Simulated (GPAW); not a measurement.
**CrAgS2: which magnetic order is lowest**

Wanted: the moments of CrAgS2 and the energy of each order that was tried.

Method: PBE with U = 3.5 eV on Cr d; plane waves with GPAW's PAW setups, scalar-relativistic, in GPAW 26.7.0.

The database entry behind the starting cell differs from later determinations by our own check (c about 0.3 % short), so it need not match the best structure at ambient conditions.

### Step 1. Set-up

Symmetry: R3m, No. 160, trigonal system. Conventional cell: a = 3.497 Å, b = 3.497 Å, c = 20.481 Å, α = 90.00°, β = 90.00°, γ = 120.00°. Nearest to Cr lie 6 S at 2.39 to 2.45 Å. Nearest to Ag lie 4 S at 2.36 to 2.71 Å. Nearest to S lie 1 Ag at 2.36 Å and 3 Cr at 2.39 Å. S has 3 Cr at 2.45 Å and 3 Ag at 2.71 Å nearest. Farther neighbours and most contacts between anions are not listed.

### Step 2. Run 1 (ferro +)

The parallel start comes first: it fits the smallest cell, keeps the most symmetry and shows whether parallel moments form. A Hubbard term is added for the open shell, at a value in common use.

Input file order1.py:

```python
import json
import numpy as np
from ase import Atoms
from ase.parallel import paropen, parprint
from gpaw import GPAW

atoms = Atoms(['Cr', 'Ag', 'S', 'S'],
    cell=[[1.7487, 1.00961242, 6.827],
         [-1.7487, 1.00961242, 6.827],
         [0.0, -2.01922483, 6.827]],
    scaled_positions=[[0.0, 0.0, 0.0],
         [0.156, 0.156, 0.156],
         [0.2713, 0.2713, 0.2713],
         [0.7341, 0.7341, 0.7341]],
    pbc=True,
    magmoms=[3.0, 0.0, 0.0, 0.0])
atoms.calc = GPAW(mode={'name': 'pw', 'ecut': 550},
    xc='PBE',
    kpts={'size': (8, 8, 8), 'gamma': True},
    occupations={'name': 'fermi-dirac', 'width': 0.05},
    convergence={'density': 1e-05, 'energy': 1e-05},
    maxiter=200,
    setups={'Cr': ':d,3.5'},
    symmetry={'tolerance': 1e-4},
    txt='order1.txt')
e = atoms.get_potential_energy(force_consistent=True)
res = {'free_energy': e, 'energy_sigma0': atoms.get_potential_energy(), 'fermi_energy': atoms.calc.get_fermi_level()}
res['moments'] = atoms.get_magnetic_moments().tolist()
res['total'] = atoms.get_magnetic_moment()
parprint('site moments (muB):', np.round(res['moments'], 3))
parprint(f"total moment: {res['total']:.3f} muB")
parprint(f'free energy: {e:.6f} eV')
atoms.calc.write('order1.gpw')
with paropen('results.json', 'w') as f:
    json.dump(res, f)
```

Run with:

```console
$ OMP_NUM_THREADS=1 mpirun -n 4 gpaw python order1.py > order1.log
```

What it wrote:

```text
UserWarning: The angles between your unit-cell vectors are 28.4, 28.4 and 28.4 degrees.  Results may be wrong!  Please Niggli-reduce your unit-cell so that the angles are closer to 90 degrees:

  from ase.build import niggli_reduce
  niggli_reduce(atoms)

UserWarning: The angles between your unit-cell vectors are 28.4, 28.4 and 28.4 degrees.  Results may be wrong!  Please Niggli-reduce your unit-cell so that the angles are closer to 90 degrees:

  from ase.build import niggli_reduce
  niggli_reduce(atoms)

UserWarning: The angles between your unit-cell vectors are 28.4, 28.4 and 28.4 degrees.  Results may be wrong!  Please Niggli-reduce your unit-cell so that the angles are closer to 90 degrees:

  from ase.build import niggli_reduce
  niggli_reduce(atoms)

UserWarning: The angles between your unit-cell vectors are 28.4, 28.4 and 28.4 degrees.  Results may be wrong!  Please Niggli-reduce your unit-cell so that the angles are closer to 90 degrees:

  from ase.build import niggli_reduce
  niggli_reduce(atoms)

site moments (muB): [ 3.047 -0.015 -0.119 -0.086]
total moment: 3.000 muB
free energy: -21.184667 eV

--- order1.txt ---
Input parameters:
  mode=PW(ecut=550),
  convergence={'density': 1e-05, 'energy': 1e-05},
  kpts=MonkhorstPack(size=(8, 8, 8), gamma=True),
  maxiter=200,
  occupations=Occupations(name='fermi-dirac', width=0.05),
  setups={'Cr': ':d,3.5'},
  symmetry=Symmetry(tolerance=0.0001),
  xc=XC(name='PBE')

Diagonalizing LCAO Hamiltonian
Converting LCAO to pw mode

       S

       S

       Ag

       Cr

Atoms  # Å, Bohr magnetons
|   | symbol |         x |        y |         z |    initial magnetic moments |
|---|--------|-----------|----------|-----------|-----------------------------|
| 0 |     Cr |  0.000000 | 0.000000 |  0.000000 | ( 0.0000,  0.0000,  3.0000) |
| 1 |     Ag | -0.000000 | 0.000000 |  3.195036 | ( 0.0000,  0.0000,  0.0000) |
| 2 |      S |  0.000000 | 0.000000 |  5.556495 | ( 0.0000,  0.0000,  0.0000) |
| 3 |      S | -0.000000 | 0.000000 | 15.035102 | ( 0.0000,  0.0000,  0.0000) |

Unit cell  # Å
| periodic |         x |         y |        z |  lengths |    angles |
|----------|-----------|-----------|----------|----------|-----------|
|      yes |  1.748700 |  1.009612 | 6.827000 | 7.119354 | 28.437690 |
|      yes | -1.748700 |  1.009612 | 6.827000 | 7.119354 | 28.437690 |
|      yes |  0.000000 | -2.019225 | 6.827000 | 7.119354 | 28.437690 |

Number of symmetries: 6

BZ-sampling:
  Number of BZ points: 512
  Number of IBZ points: 65

  Monkhorst-Pack size: [8, 8, 8]
  Monkhorst-Pack shift: [0.0625, 0.0625, 0.0625]

K-points  # in reciprocal-cell coordinates
|     |                                coordinates |     weight |
|-----|--------------------------------------------|------------|
|   0 | (  0.00000000,   0.00000000,   0.00000000) | 0.00195312 |
|   1 | (  0.12500000,   0.00000000,  -0.12500000) | 0.01171875 |
|   2 | (  0.12500000,   0.00000000,   0.00000000) | 0.01171875 |
|   3 | (  0.12500000,   0.12500000,  -0.12500000) | 0.01171875 |
|   4 | (  0.12500000,   0.12500000,   0.00000000) | 0.01171875 |
|   5 | (  0.12500000,   0.12500000,   0.12500000) | 0.00390625 |
|   6 | (  0.25000000,  -0.12500000,  -0.12500000) | 0.01171875 |
|   7 | (  0.25000000,   0.00000000,  -0.25000000) | 0.01171875 |
|   8 | (  0.25000000,   0.00000000,  -0.12500000) | 0.02343750 |
|   9 | (  0.25000000,   0.00000000,   0.00000000) | 0.01171875 |
| ... |                                            |            |
|  64 | (  0.50000000,   0.50000000,   0.50000000) | 0.00195312 |

Plane wave coefficients: 2147
Cutoff: 550.0 eV

Spin-components: 2 (collinear spins)
Bands:           27
Projectors:      22
Spin-degeneracy: 1
Datatype:        complex128

Parallelization:
  kpt:    4
  domain: 1
  band:   1

Density:
  Valence electrons: 35.0
  Components: 2
  Grid points: [40 40 40]
  Charge: 0.0  # |e|

Potential:
  Grid points: [40 40 40]

species:
  Cr:
    name:    Chromium
    Z:       24.0
    valence: 6
    core:    18
    charge:  0.0  # [|e|]
    Hubbard: {U: 3.5,  # eV
              l: 2,
              scale: True}
    compensation charges:
      type: gauss
      rc: 0.35  # [Å]
      lmax: 2
    cutoffs:
      filter: 2.14  # [Å]
      core: 3.04  # [Å]
    projectors
    | kind |    occ | energy [eV] | rcut [Å] |
    |------|--------|-------------|----------|
    |   4s |  1.000 |      -4.007 |    1.164 |
    |   4p |  0.000 |      -0.989 |    1.217 |
    |   3d |  5.000 |      -2.913 |    1.111 |
    |    s |        |      23.205 |    1.164 |
    |    p |        |      26.223 |    1.217 |
    |    d |        |      24.299 |    1.111 |

    Using partial waves for Cr as LCAO basis

  Ag:
    name:    Silver
    Z:       47.0
    valence: 17
    core:    30
    charge:  0.0  # [|e|]
    compensation charges:
      type: gauss
      rc: 0.40  # [Å]
      lmax: 2
    cutoffs:
      filter: 2.35  # [Å]
      core: 2.19  # [Å]
    projectors
    | kind |    occ | energy [eV] | rcut [Å] |
    |------|--------|-------------|----------|
    |   5s |  1.000 |      -4.401 |    1.286 |
    |   4p |  6.000 |     -58.577 |    1.328 |
    |   5p |  0.000 |      -0.738 |    1.328 |
    |   4d | 10.000 |      -7.446 |    1.180 |
    |    s |        |      22.811 |    1.286 |
    |    d |        |      19.766 |    1.180 |

    Using partial waves for Ag as LCAO basis

  S:
    name:    Sulfur
    Z:       16.0
    valence: 6
    core:    10
    charge:  0.0  # [|e|]
    compensation charges:
      type: gauss
      rc: 0.24  # [Å]
      lmax: 2
    cutoffs:
      filter: 1.77  # [Å]
      core: 1.66  # [Å]
    projectors
    | kind |    occ | energy [eV] | rcut [Å] |
    |------|--------|-------------|----------|
    |   3s |  2.000 |     -17.254 |    0.974 |
    |   3p |  4.000 |      -7.008 |    0.979 |
    |    s |        |       9.957 |    0.974 |
    |    p |        |      20.203 |    0.979 |
    |    d |        |       0.000 |    0.900 |

    Using partial waves for S as LCAO basis

Reference energy: -194895.443599  # eV

eigensolver:
  PPCG
  Converge bands: occupied
  niter=2

density mixing:
  MSR1-Mixer
  Pratt-step length: 0.05
  Maximum mixing coefficient: 0.75
  Old densities: 10
  SVD Regularization: 0.005
  Good broyden scale: 1.0
  Trust region scale: 1.0
  Backstep threshold: 4.0
  History deletion threshold: 6.0
  Fourier metric: weight=20.0, sigma=0.015

occupation numbers:
  Fermi-Dirac:
    width: 0.0500  # eV

poisson solver:
  ecut: 4400.0  # eV

xc functional:
  name: PBE with 2 nearest neighbor stencil

convergence criteria:
- Maximum integral of absolute [dens]ity change: 1e-05 electrons / valence electron
- Maximum [total energy] change in last 3 cyles: 1e-05 eV / valence electron
- Maximum integral of absolute [eigenst]ate change: 4e-08 eV^2 / valence electron
maximum number of iterations: 200

SCF iterations
|iter     |      energy | eigst |  dens |  magmom |
|---------|-------------|-------|-------|---------|
|iter:   1|       0s |  -21.858659 | +0.06 |       |  +2.9832|
|iter:   2|       8s |  -20.186994 | -1.48 | -0.79 |  +2.9920|
|iter:   3|      16s |  -20.123277 | -2.32 | -0.98 |  +2.9894|
|iter:   4|      23s |  -20.663663 | -1.83 | -1.08 |  +2.9851|
|iter:   5|      31s |  -21.137261 | -2.06 | -1.31 |  +2.9958|
|iter:   6|      39s |  -21.177594 | -2.38 | -1.60 |  +3.0071|
|iter:   7|      46s |  -21.189157 | -3.20 | -1.98 |  +3.0103|
|iter:   8|      54s |  -21.187849 | -3.59 | -2.15 |  +3.0112|
|iter:   9|      62s |  -21.185375 | -3.92 | -2.34 |  +3.0087|
|iter:  10|      69s |  -21.184846 | -4.45 | -2.56 |  +3.0049|
|iter:  11|      77s |  -21.184667 | -4.52 | -2.82 |  +3.0007|
|iter:  12|      85s |  -21.184663c| -5.69 | -3.56 |  +3.0001|
|iter:  13|      93s |  -21.184665c| -6.93 | -4.13 |  +3.0000|
|iter:  14|      99s |  -21.184665c| -7.48c| -4.56 |  +3.0000|
|iter:  15|     104s |  -21.184665c| -7.65c| -4.84 |  +3.0000|
|iter:  16|     108s |  -21.184665c| -8.07c| -5.17c|  +3.0000|

Converged in 16 steps
Energy contributions relative to reference atoms: (reference = -194895.443599)

Energy contributions:
  Kinetic:          17.498818
  Coulomb:         -20.611687
  Zero:              0.328378
  External:          0.000000
  Xc:              -18.400171
  Entropy:          -0.000005
  Spinorbit:         0.000000
  ----------------------------
  Free energy:     -21.184667
  Extrapolated:    -21.184665

dipole moment: (-0.000000, -0.000000, -81.136705)  # |e|*Ang

Total magnetic moment: (0.000000, 0.000000, 2.999997)

Local magnetic moments
|        x |        y |         z |
|----------|----------|-----------|
| 0.000000 | 0.000000 |  3.047339 |  # Cr   0
| 0.000000 | 0.000000 | -0.015468 |  # Ag   1
| 0.000000 | 0.000000 | -0.119345 |  # S    2
| 0.000000 | 0.000000 | -0.085598 |  # S    3

Fermi level: 6.770
Eigenvalues  # (at kpt = [0.000, 0.000, 0.000])
| band index |      eig [eV] | occ [0-1] |      eig [eV] | occ [0-1] |
|------------|---------------|-----------|---------------|-----------|
|          0 |       -48.301 |     1.000 |       -48.314 |     1.000 |
|        ... |               |           |               |           |
|         10 |         2.539 |     1.000 |         2.828 |     1.000 |
|         11 |         2.881 |     1.000 |         4.126 |     1.000 |
|         12 |         2.881 |     1.000 |         4.126 |     1.000 |
|         13 |         3.164 |     1.000 |         5.090 |     1.000 |
|         14 |         3.700 |     1.000 |         6.268 |     1.000 |
|         15 |         3.703 |     1.000 |         6.268 |     1.000 |
|         16 |         5.208 |     1.000 |         8.154 |     0.000 |
|         17 |         6.394 |     0.999 |         9.296 |     0.000 |
|         18 |         6.394 |     0.999 |         9.300 |     0.000 |
|         19 |         8.509 |     0.000 |         9.909 |     0.000 |
|         20 |         8.670 |     0.000 |        10.732 |     0.000 |
|         21 |         8.670 |     0.000 |        10.732 |     0.000 |
|         22 |        12.114 |     0.000 |        12.391 |     0.000 |
|         23 |        13.984 |     0.000 |        14.931 |     0.000 |
|         24 |        14.429 |     0.000 |        14.931 |     0.000 |
|        ... |               |           |               |           |
|         26 |        16.074 |     0.000 |        16.489 |     0.000 |

Gap: 0.797 eV
Transition (v -> c):
  (s=0, k=0, n=18, [0.00, 0.00, 0.00]) -> (s=0, k=7, n=19, [0.25, 0.00, -0.25])
Direct/indirect transitions are different
Direct gap: 1.451 eV
Transition at: (s=0, k=30, n=18, [0.38, 0.12, 0.12])
```

The job ended after 2 min (4 MPI ranks of Arm Neoverse V2, shared host; peak memory 1.4 GiB).

The program warns that the cell vectors are strongly skewed. A reduced cell would be the safer input.

Spin moment in the augmentation sphere by atom:

| atom | spin moment in the augmentation sphere (μB) |
| --- | --- |
| Cr1 | 3.05 |
| Ag2 | -0.02 |
| S3 | -0.12 |
| S4 | -0.09 |

Read from the output:

- magnetization: 3.000 μB
- final state: ferromagnetic

After 16 cycles the largest moment stands at 3.05 μB.

(Part 1 of 2 ends here.)

[Logs and program files are shortened in this print: banners, set-up blocks, solver, clock and traceback lines can be left out without a mark of their own.]

[Logs are printed without paths, hosts, clocks, repeated set-up lines and the standing remarks that a program may print on its own settings, such as how far it seeks lower states.]

[Hosts, paths, dates, database ids (printed as entryN), source tags and the programs' standing remarks are cut or masked in the printed files.]

[Where a cell is said to come from a database of computed structures, the database is the Materials Project.]
